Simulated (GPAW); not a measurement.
Consider CaO (Lime, Fm-3m).

```cif
data_structure
_symmetry_space_group_name_H-M 'P 1'
_symmetry_Int_Tables_number 1
_cell_length_a 3.4033
_cell_length_b 3.4033
_cell_length_c 3.4033
_cell_angle_alpha 60.000
_cell_angle_beta 60.000
_cell_angle_gamma 60.000
_cell_volume 27.87
loop_
_atom_site_label
_atom_site_type_symbol
_atom_site_fract_x
_atom_site_fract_y
_atom_site_fract_z
_atom_site_occupancy
Ca1 Ca 0.00000 0.00000 0.00000 1
O2 O 0.50000 0.50000 0.50000 1
```

Absorber: atom 2, with 6 Ca at 2.41 Å (octahedral, site symmetry m-3m). Method: GPAW, PBE, full core hole (charged cell), 12-atom cell with 5.9 Å between holes, 5×5×4 k points, dipole transitions, Gaussian full width 0.9 eV up to 4 eV, rising linearly to 3.5 eV at 25 eV.

Question: What does the O K edge look like?

Main maxima up to 24 eV above the zero (height): 2.9 eV (2.86), 5.7 eV (1.81), 10.0 eV (1.22), 13.7 eV (0.80) and 22.8 eV (2.17). A K edge sees empty p states on the absorber. The total-energy difference plus the lowest empty eigenvalue puts the zero at 539.08 eV. One term is added: -8.91 eV, since the hole is spin-paired here and a spin-polarised one costs that much less in the free atom (computed apart). The photon energy is then 530.17 eV. The functional and the charged cell's background leave an error of a few eV in such absolute values.

The O K spectrum (energy from the lowest empty level; intensity scaled to a mean of 1 over the first 20 eV):

| E (eV) | intensity |
| --- | --- |
| -2.0 | 0.00 |
| -1.0 | 0.00 |
| 0.0 | 0.05 |
| 1.0 | 0.54 |
| 2.0 | 2.14 |
| 3.0 | 2.83 |
| 4.0 | 1.35 |
| 5.0 | 1.56 |
| 6.0 | 1.71 |
| 7.0 | 0.84 |
| 8.0 | 0.71 |
| 9.0 | 0.85 |
| 10.0 | 1.22 |
| 11.0 | 0.88 |
| 12.0 | 0.61 |
| 13.0 | 0.71 |
| 14.0 | 0.77 |
| 15.0 | 0.52 |
| 16.0 | 0.42 |
| 17.0 | 0.50 |
| 18.0 | 0.56 |
| 19.0 | 0.69 |
| 20.0 | 1.04 |
| 21.0 | 1.57 |
| 22.0 | 2.02 |
| 23.0 | 2.16 |
| 24.0 | 1.82 |
| 25.0 | 1.18 |
| 26.0 | 0.66 |
| 27.0 | 0.42 |

The holes are only 5.9 Å apart, so the shape is probably not converged with cell size; no larger cell was run here. The mesh is coarse (0.28 Å⁻¹ between points), so small maxima may be mesh ripples. Lifetime broadening is put in by hand, and intensities beyond about 20 eV depend on it and on the partial waves. The structure is a published determination, not relaxed.

Measured cost of the runs behind these results (GPAW, PBE, CaO, cutoff 500 eV), all on 1 thread of Arm Neoverse V2, shared host:

| run | atoms | k-mesh | spectrum's k-mesh | empty bands | core hole | wall time |
| --- | --- | --- | --- | --- | --- | --- |
| SCF | 2 | 9×9×9 | – | – | – | 12 s |
| core-level spectrum | 12 | 4×4×3 | 5×5×4 | 102 | FCH | 13 min |

[Banner, clock and machine lines of the logs are left out without a mark of their own.]

[Logs are printed without paths, hosts, clocks, repeated set-up lines and the standing remarks that a program may print on its own settings, such as how far it seeks lower states.]

[Hosts, paths, dates, database ids (printed as entryN), source tags and the programs' standing remarks are cut or masked in the printed files.]

[Lists of maxima count a maximum above −3 eV only where it reaches 4 % of the highest in the window and stands out from its surroundings by 2 % of it (1.5 % where it reaches 55 %); shoulders and weaker maxima are passed over, and of the rest the first, up to two pre-edge ones and the few strongest are named.]
